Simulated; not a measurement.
# EuO: convergence and level of theory in optics

How far do the settings move the optical read-outs of EuO?

Method: DFT, PBE+U, plane-wave PAW, default files, scalar-relativistic, independent-particle optical response without local fields.

### 1. Set-up

Symmetry: Fm-3m, No. 225, cubic system. Conventional cell: a = 5.144 Å, b = 5.144 Å, c = 5.144 Å, α = 90.00°, β = 90.00°, γ = 90.00°. Eu has 6 O at 2.57 Å nearest. Nearest to O lie 6 Eu at 2.57 Å. Farther neighbours and most contacts between anions are not listed.

### 2. Spectrum

With the density converged, the vertical transitions are summed over the zone.

input.yaml

```yaml
crystal:
  lattice:
    - [0.0, 2.57195, 2.57195]
    - [2.57195, 0.0, 2.57195]
    - [2.57195, 2.57195, 0.0]
  atoms:
    - { symbol: Eu, position: [0.0, 0.0, 0.0], spin: 7.0 }
    - { symbol: O, position: [0.5, 0.5, 0.5] }
magnetization:
  spin_polarized: true
kpoints:
  mp_grid: { grid: [8, 8, 8] }
scf:
  occupations: { method: gaussian, width: 0.02 }
hamiltonian:
  xc: pbe
  pseudopotentials: { kind: paw }
  hubbard: [{ species: Eu, l: f, u_eff: 6 }]
output:
  optics:
    e_range: [0, 20]
    de: 0.05
    sigma: 0.1
    nscf_kmesh: { grid: [10, 10, 10] }
    bands: { spectra_wanted_up_to: 20 }
```

Launch:

```bash
dft run input.yaml --threads 4 --pin off --max-ram 8192MiB --backend cpu --events-out ev --progress --plain --runs-dir out
```

Numbers of over 12 decimals in the logs are rounded to 6 here.

The program printed:

```text
[...]
Crystal: 2 atoms, lattice volume = 34.027 Å³
Basis set: ecut = 420 eV, 645 PW (Γ)
Bands: 22, of which v1, the nominal top of the filled ones, is band 12 counted from 1 (11 counted from 0)
[...]
Space group: Fm-3m (ITA 225), of the structure as read, at distance tolerance 3.2e-5 Å
[...]
k-points: 29 of 512
[...]
preconditioner: auto → none  [insulator: Δε(μ)=0.224 eV  Ē_g=16.793 eV  σ=0.020 eV  W_gap=1.00  n_scr=14 (ndim 8)  ℏωp=29.2 eV  f_vac=0.000  D(μ)=0.00/eV (n_scr^D=0)  ε∞_Penn≈4.0]
[...]
preconditioner: auto → none  [insulator: Δε(μ)=0.319 eV  Ē_g=16.007 eV  σ=0.020 eV  W_gap=1.00  n_scr=14 (ndim 8)  ℏωp=29.2 eV  f_vac=0.000  D(μ)=0.00/eV (n_scr^D=0)  ε∞_Penn≈4.3]
[...]
SCF 1 converged in 9 iterations: F = -9336.555381 eV  dr2 = 2.21e-13
[...]
SCF converged after 17 iterations (8 of them in the search for the orbital order of the open f shells)
Magnetization: 7.0000 μB (15.0000 up, 8.0000 down)
[...]
Free energy (F): -9336.555381 eV
[...]
Fermi energy:    12.822542 eV
[...]
(head of the table of spectra)
# eps_inf(xx yy zz) = 7.712052 7.712052 7.712052
# eps_inf_bands = all
# eps_inf_summed_bands(xx yy zz) = 7.630285 7.630285 7.630285
# eps_inf_completed(xx yy zz) = 7.712052 7.712052 7.712052
# k_sum = mesh_cells
# eps2_relative_error = 0.0008
# eps_inf_relative_error = 0.0038
# f_sum_n_eff(xx yy zz) = 14.242574 14.242574 14.242574 of n_electrons = 23.000000
# f_sum_n_eff_momentum_only(xx yy zz) = 17.027082 17.027082 17.027082
# n_bands = 35
# n_bands_set_by = photon_energy
# valid_up_to_ev = 30.417592
# evaluated_top_ev = 75.500000
# all_electron_strengths = true
# band_completion = completed
# lanczos_steps = 7
# wanted_up_to_ev = 20.000000
# change_inside_cells = 0.0003 (estimated)
```

It took 16 s on 4 threads of Arm Neoverse V2, shared host; peak memory 0.92 GiB.

Numbers from this step:

* magnetization: 7 μB
* absolute magnetization: 7.195 μB
* site moments: 6.754, -0.08419 μB
* electronic dielectric constant ε∞, mean over x, y and z (by symmetry where fewer were run): 7.712
* absorption onset, first axis (α over 10⁴ cm⁻¹, or the direct gap if that lies higher): 0.5239 eV
* main peak of Im epsilon, first axis: 9.543 eV
* centre of weight of the strongest loss peak in the window: 13.16 eV
* photocurrent from vertical transitions in a film 500 nm thick on a perfect mirror (two passes), AM1.5G, no front reflection, all carriers collected: 65.05 mA/cm²
* least direct gap on the mesh: 0.5216 eV
* bands summed: 35
* spectra valid up to: 30.42 eV
* program's estimate of the k-sum error in Im epsilon: 0.08 %
* electrons in the f-sum: 14.24

The Im ε, any direction has structure finer than the step of the table below, so its rows give means over 0.5 eV, whole bins alone (the curve runs from 0 to 20 eV). Peaks (eV: height): 0.80: 3.19, 7.70: 4.70, 9.55: 5.26, 13.10: 1.74, 14.15: 1.61, 19.20: 1.85.

Im ε, any direction against photon energy; means over each step:

```csv
photon energy (eV),"Im ε, any direction"
0.5,1.24
1.0,3.03
1.5,2.76
2.0,2.40
2.5,2.15
3.0,2.09
3.5,2.32
4.0,2.38
4.5,2.70
5.0,2.75
5.5,2.93
6.0,3.13
6.5,3.59
7.0,4.38
7.5,4.50
8.0,4.23
8.5,3.89
9.0,4.45
9.5,4.93
10.0,3.94
10.5,3.02
11.0,2.42
11.5,1.58
12.0,1.33
12.5,1.45
13.0,1.27
13.5,0.994
14.0,1.13
14.5,1.22
15.0,0.803
15.5,0.707
16.0,0.560
16.5,0.431
17.0,0.386
17.5,0.986
18.0,1.15
18.5,1.51
19.0,1.79
19.5,1.71
```

### 3. Functional LDA

Another local or semilocal functional on the same cell shows how much of the result is the choice of functional.

This step: DFT, LDA+U, plane-wave PAW, default files, scalar-relativistic, independent-particle optical response without local fields.

Changes to input.yaml since step 2:

```diff
@@ -15,3 +15,3 @@
 hamiltonian:
-  xc: pbe
+  xc: lda
   pseudopotentials: { kind: paw }
```

The program printed:

```text
[...]
Crystal: 2 atoms, lattice volume = 34.027 Å³
Basis set: ecut = 420 eV, 645 PW (Γ)
Bands: 22, of which v1, the nominal top of the filled ones, is band 12 counted from 1 (11 counted from 0)
[...]
k-points: 29 of 512
[...]
SCF 1 converged in 9 iterations: F = -9123.731726 eV  dr2 = 1.65e-13
[...]
SCF converged after 17 iterations (8 of them in the search for the orbital order of the open f shells)
Magnetization: 7.0000 μB (15.0000 up, 8.0000 down)
[...]
Free energy (F): -9123.731726 eV
[...]
Fermi energy:    12.394468 eV
[...]
(head of the table of spectra)
# eps_inf(xx yy zz) = 8.664415 8.664415 8.664415
# eps_inf_bands = all
# eps_inf_summed_bands(xx yy zz) = 8.582606 8.582606 8.582606
# eps_inf_completed(xx yy zz) = 8.664415 8.664415 8.664415
# k_sum = mesh_cells
# eps2_relative_error = 0.0010
# eps_inf_relative_error = 0.0038
# f_sum_n_eff(xx yy zz) = 14.248069 14.248069 14.248069 of n_electrons = 23.000000
# f_sum_n_eff_momentum_only(xx yy zz) = 17.050011 17.050011 17.050011
# n_bands = 35
# n_bands_set_by = photon_energy
# valid_up_to_ev = 30.185138
# evaluated_top_ev = 75.200000
# all_electron_strengths = true
# band_completion = completed
# lanczos_steps = 7
# wanted_up_to_ev = 20.000000
# change_inside_cells = 0.0003 (estimated)
```

The job ended after 16 s (4 threads; peak memory 0.93 GiB).

Read-outs, printed or worked out from the files:

```
absolute magnetization                                                                                                                              : 7.179 μB
site moments                                                                                                                                        : 6.744, -0.07431 μB
electronic dielectric constant ε∞, mean over x, y and z (by symmetry where fewer were run)                                                          : 8.664
absorption onset, first axis (α over 10⁴ cm⁻¹, or the direct gap if that lies higher)                                                               : 0.4191 eV
main peak of Im epsilon, first axis                                                                                                                 : 9.439 eV
centre of weight of the strongest loss peak in the window                                                                                           : 13.30 eV
photocurrent from vertical transitions in a film 500 nm thick on a perfect mirror (two passes), AM1.5G, no front reflection, all carriers collected : 66.52 mA/cm²
least direct gap on the mesh                                                                                                                        : 0.4134 eV
spectra valid up to                                                                                                                                 : 30.19 eV
program's estimate of the k-sum error in Im epsilon                                                                                                 : 0.1 %
electrons in the f-sum                                                                                                                              : 14.25
```

The Im ε has structure finer than the step of the table below, so its rows give means over 1 eV, whole bins alone (the curve runs from 0 to 20 eV). Peaks (eV: height): base run 0.8: 3.19, 7.7: 4.70, 9.6: 5.26, 13.1: 1.74, 14.2: 1.61, 19.2: 1.85; functional LDA 0.7: 3.77, 7.5: 4.62, 9.4: 5.43, 12.9: 1.79, 13.9: 1.56.

The runs together. The Im ε by photon energy; means over each step:

```csv
photon energy (eV),base run,functional LDA
1,2.81,3.33
2,2.42,2.51
3,2.14,2.29
4,2.44,2.62
5,2.79,2.91
6,3.15,3.30
7,4.24,4.41
8,4.17,4.11
9,4.45,4.61
10,4.02,3.92
11,2.38,2.36
12,1.42,1.53
13,1.24,1.26
14,1.11,1.24
15,0.858,0.811
16,0.560,0.508
17,0.503,0.646
18,1.20,1.38
19,1.76,1.70
```

ε∞ goes from 7.71 to 8.66, the least direct gap goes from 0.522 to 0.413 eV, the onset goes from 0.524 to 0.419 eV and the main peak goes from 9.54 to 9.44 eV, at about the same cost.

### 4. Functional PBEsol

The cell stays as it is, so only the potential changes with the functional.

This step: DFT, PBEsol+U, plane-wave PAW, default files, scalar-relativistic, independent-particle optical response without local fields.

Changes to input.yaml since step 3:

```diff
@@ -15,3 +15,3 @@
 hamiltonian:
-  xc: lda
+  xc: pbesol
   pseudopotentials: { kind: paw }
```

The program printed:

```text
[...]
Crystal: 2 atoms, lattice volume = 34.027 Å³
Basis set: ecut = 420 eV, 645 PW (Γ)
Bands: 22, of which v1, the nominal top of the filled ones, is band 12 counted from 1 (11 counted from 0)
[...]
k-points: 29 of 512
[...]
SCF 1 converged in 9 iterations: F = -9227.986715 eV  dr2 = 4.52e-13
[...]
SCF converged after 17 iterations (8 of them in the search for the orbital order of the open f shells)
Magnetization: 7.0000 μB (15.0000 up, 8.0000 down)
[...]
Free energy (F): -9227.986715 eV
[...]
Fermi energy:    12.605157 eV
[...]
(head of the table of spectra)
# eps_inf(xx yy zz) = 8.787224 8.787224 8.787224
# eps_inf_bands = all
# eps_inf_summed_bands(xx yy zz) = 8.709096 8.709096 8.709096
# eps_inf_completed(xx yy zz) = 8.787224 8.787224 8.787224
# k_sum = mesh_cells
# eps2_relative_error = 0.0009
# eps_inf_relative_error = 0.0039
# f_sum_n_eff(xx yy zz) = 14.397550 14.397550 14.397550 of n_electrons = 23.000000
# f_sum_n_eff_momentum_only(xx yy zz) = 17.162562 17.162562 17.162562
# n_bands = 36
# n_bands_set_by = photon_energy
# valid_up_to_ev = 30.936593
# evaluated_top_ev = 76.050000
# all_electron_strengths = true
# band_completion = completed
# lanczos_steps = 6
# wanted_up_to_ev = 20.000000
# change_inside_cells = 0.0003 (estimated)
```

It took 16 s on 4 threads; peak memory 0.93 GiB.

Read-outs, printed or worked out from the files:

```
absolute magnetization                                                                                                                              : 7.206 μB
site moments                                                                                                                                        : 6.748, -0.08879 μB
electronic dielectric constant ε∞, mean over x, y and z (by symmetry where fewer were run)                                                          : 8.787
absorption onset, first axis (α over 10⁴ cm⁻¹, or the direct gap if that lies higher)                                                               : 0.4077 eV
main peak of Im epsilon, first axis                                                                                                                 : 9.510 eV
centre of weight of the strongest loss peak in the window                                                                                           : 13.29 eV
photocurrent from vertical transitions in a film 500 nm thick on a perfect mirror (two passes), AM1.5G, no front reflection, all carriers collected : 66.62 mA/cm²
least direct gap on the mesh                                                                                                                        : 0.4007 eV
bands summed                                                                                                                                        : 36
spectra valid up to                                                                                                                                 : 30.94 eV
program's estimate of the k-sum error in Im epsilon                                                                                                 : 0.09 %
electrons in the f-sum                                                                                                                              : 14.40
```

The Im ε has structure finer than the step of the table below, so its rows give means over 0.5 eV, whole bins alone (the curve runs from 0 to 20 eV). Peaks (eV: height): base run 0.80: 3.19, 7.70: 4.70, 9.55: 5.26, 13.10: 1.74, 14.15: 1.61, 19.20: 1.85; functional PBEsol 0.65: 3.86, 7.65: 4.71, 9.50: 5.29, 13.00: 1.79, 14.10: 1.62, 19.10: 1.86.

The runs together. Im ε against photon energy; means over each step:

```csv
photon energy (eV),base run,functional PBEsol
0.5,1.24,2.49
1.0,3.03,3.41
1.5,2.76,2.96
2.0,2.40,2.53
2.5,2.15,2.25
3.0,2.09,2.23
3.5,2.32,2.44
4.0,2.38,2.49
4.5,2.70,2.85
5.0,2.75,2.87
5.5,2.93,3.01
6.0,3.13,3.21
6.5,3.59,3.75
7.0,4.38,4.47
7.5,4.50,4.57
8.0,4.23,4.13
8.5,3.89,3.88
9.0,4.45,4.45
9.5,4.93,4.98
10.0,3.94,3.86
10.5,3.02,3.00
11.0,2.42,2.47
11.5,1.58,1.57
12.0,1.33,1.37
12.5,1.45,1.47
13.0,1.27,1.45
13.5,0.994,0.943
14.0,1.13,1.30
14.5,1.22,1.16
15.0,0.803,0.789
15.5,0.707,0.693
16.0,0.560,0.547
16.5,0.431,0.408
17.0,0.386,0.475
17.5,0.986,1.10
18.0,1.15,1.21
18.5,1.51,1.63
19.0,1.79,1.81
19.5,1.71,1.63
```

ε∞ goes from 7.71 to 8.79, the least direct gap goes from 0.522 to 0.401 eV, the onset goes from 0.524 to 0.408 eV and the main peak goes from 9.54 to 9.51 eV, at about the same cost.

### 5. Spin-orbit coupling

Spin-orbit coupling splits p, d and f bands, most on heavy atoms, and doubles the states to solve for.

This step: DFT, PBE+U, plane-wave PAW, default files, with spin-orbit coupling, independent-particle optical response without local fields.

input.yaml, the sections that differ from step 4:

```yaml
crystal:
  lattice:
    - [0.0, 2.57195, 2.57195]
    - [2.57195, 0.0, 2.57195]
    - [2.57195, 2.57195, 0.0]
  atoms:
    - { symbol: Eu, position: [0.0, 0.0, 0.0], spin: 7.0, spin_axis: [0.0, 0.0, 1.0] }
    - { symbol: O, position: [0.5, 0.5, 0.5] }
magnetization:
  noncollinear: true
  spin_orbit: true
hamiltonian:
  xc: pbe
  pseudopotentials: { kind: paw_fr }
  hubbard: [{ species: Eu, l: f, u_eff: 6 }]
# kpoints, scf, output: as in step 4
```

The program printed:

```text
Warning: scf.convergence.dr2_threshold = 1e-7 eV is looser than 1e-11 eV, the default for `output.optics` on PAW and all-electron files: empty levels that such a close leaves unsettled move lines of the spectra; set scf.convergence.dr2_threshold to the tightest value that every SCF of the run reaches
[...]
Crystal: 2 atoms, lattice volume = 34.027 Å³
Basis set: ecut = 420 eV, 645 PW (Γ)
Bands: 32, of which v1, the nominal top of the filled ones, is band 23 counted from 1 (22 counted from 0)
[...]
k-points: 59 of 512 (time reversal used)
[...]
SCF converged after 14 iterations
Magnetization: |M| = 6.9585 μB,  M = (+0.0000, -0.0000, +6.9585) μB
[...]
Free energy (F): -9345.793194 eV
[...]
Fermi energy:    12.908463 eV
[...]
Bands: 38, of which v1, the nominal top of the filled ones, is band 23 counted from 1 (22 counted from 0)
[...]
SCF 2 converged in 2 iterations: F = -9345.793194 eV  dr2 = 4.25e-10
[...]
SCF converged after 16 iterations (14 of them on 32 bands)
Magnetization: |M| = 6.9585 μB,  M = (-0.0000, +0.0000, +6.9585) μB
[...]
Free energy (F): -9345.793194 eV
[...]
Fermi energy:    12.908434 eV
[...]
(head of the table of spectra)
# eps_inf(xx yy zz) = 8.802128 8.802128 8.175184
# eps_inf_bands = all
# eps_inf_summed_bands(xx yy zz) = 8.702425 8.702425 8.075518
# eps_inf_completed(xx yy zz) = 8.802128 8.802128 8.175184
# k_sum = mesh_cells
# eps2_relative_error = 0.0011
# eps_inf_relative_error = 0.0041
# f_sum_n_eff(xx yy zz) = 13.682413 13.682413 13.682155 of n_electrons = 23.000000
# f_sum_n_eff_momentum_only(xx yy zz) = 16.560225 16.560225 16.552108
# n_bands = 62
# n_bands_set_by = photon_energy
# valid_up_to_ev = 27.101824
# evaluated_top_ev = 70.250000
# all_electron_strengths = true
# band_completion = completed
# lanczos_steps = 8
# wanted_up_to_ev = 20.000000
# change_inside_cells = 0.0004 (estimated)
```

It took 5.2 min on 4 threads; peak memory 2.4 GiB; 21 min of CPU time.

Numbers from this step:

- magnetization: 6.958 μB
- absolute magnetization: 7.153 μB
- electronic dielectric constant ε∞, mean over x, y and z (by symmetry where fewer were run): 8.593
- absorption onset, first axis (α over 10⁴ cm⁻¹, or the direct gap if that lies higher): 0.3685 eV
- main peak of Im epsilon, first axis: 9.523 eV
- centre of weight of the strongest loss peak in the window: 13.15 eV
- photocurrent from vertical transitions in a film 500 nm thick on a perfect mirror (two passes), AM1.5G, no front reflection, all carriers collected: 67.58 mA/cm²
- least direct gap on the mesh: 0.2238 eV
- bands summed: 62
- spectra valid up to: 27.10 eV
- program's estimate of the k-sum error in Im epsilon: 0.11 %
- electrons in the f-sum: 13.68

The gap is nearly closed at this step, so fixed occupations are doubtful.

ε∞ goes from 7.71 to 8.59, the least direct gap goes from 0.522 to 0.224 eV, the onset goes from 0.524 to 0.369 eV and the main peak goes from 9.54 to 9.52 eV, at 19 times the base run's time.

(Continued in part 2 of 2.)

[Logs are printed without paths, hosts, clocks, repeated set-up lines and the standing remarks that a program may print on its own settings, such as how far it seeks lower states.]

[Hosts, paths, dates, database ids (printed as entryN), source tags and the programs' standing remarks are cut or masked in the printed files.]
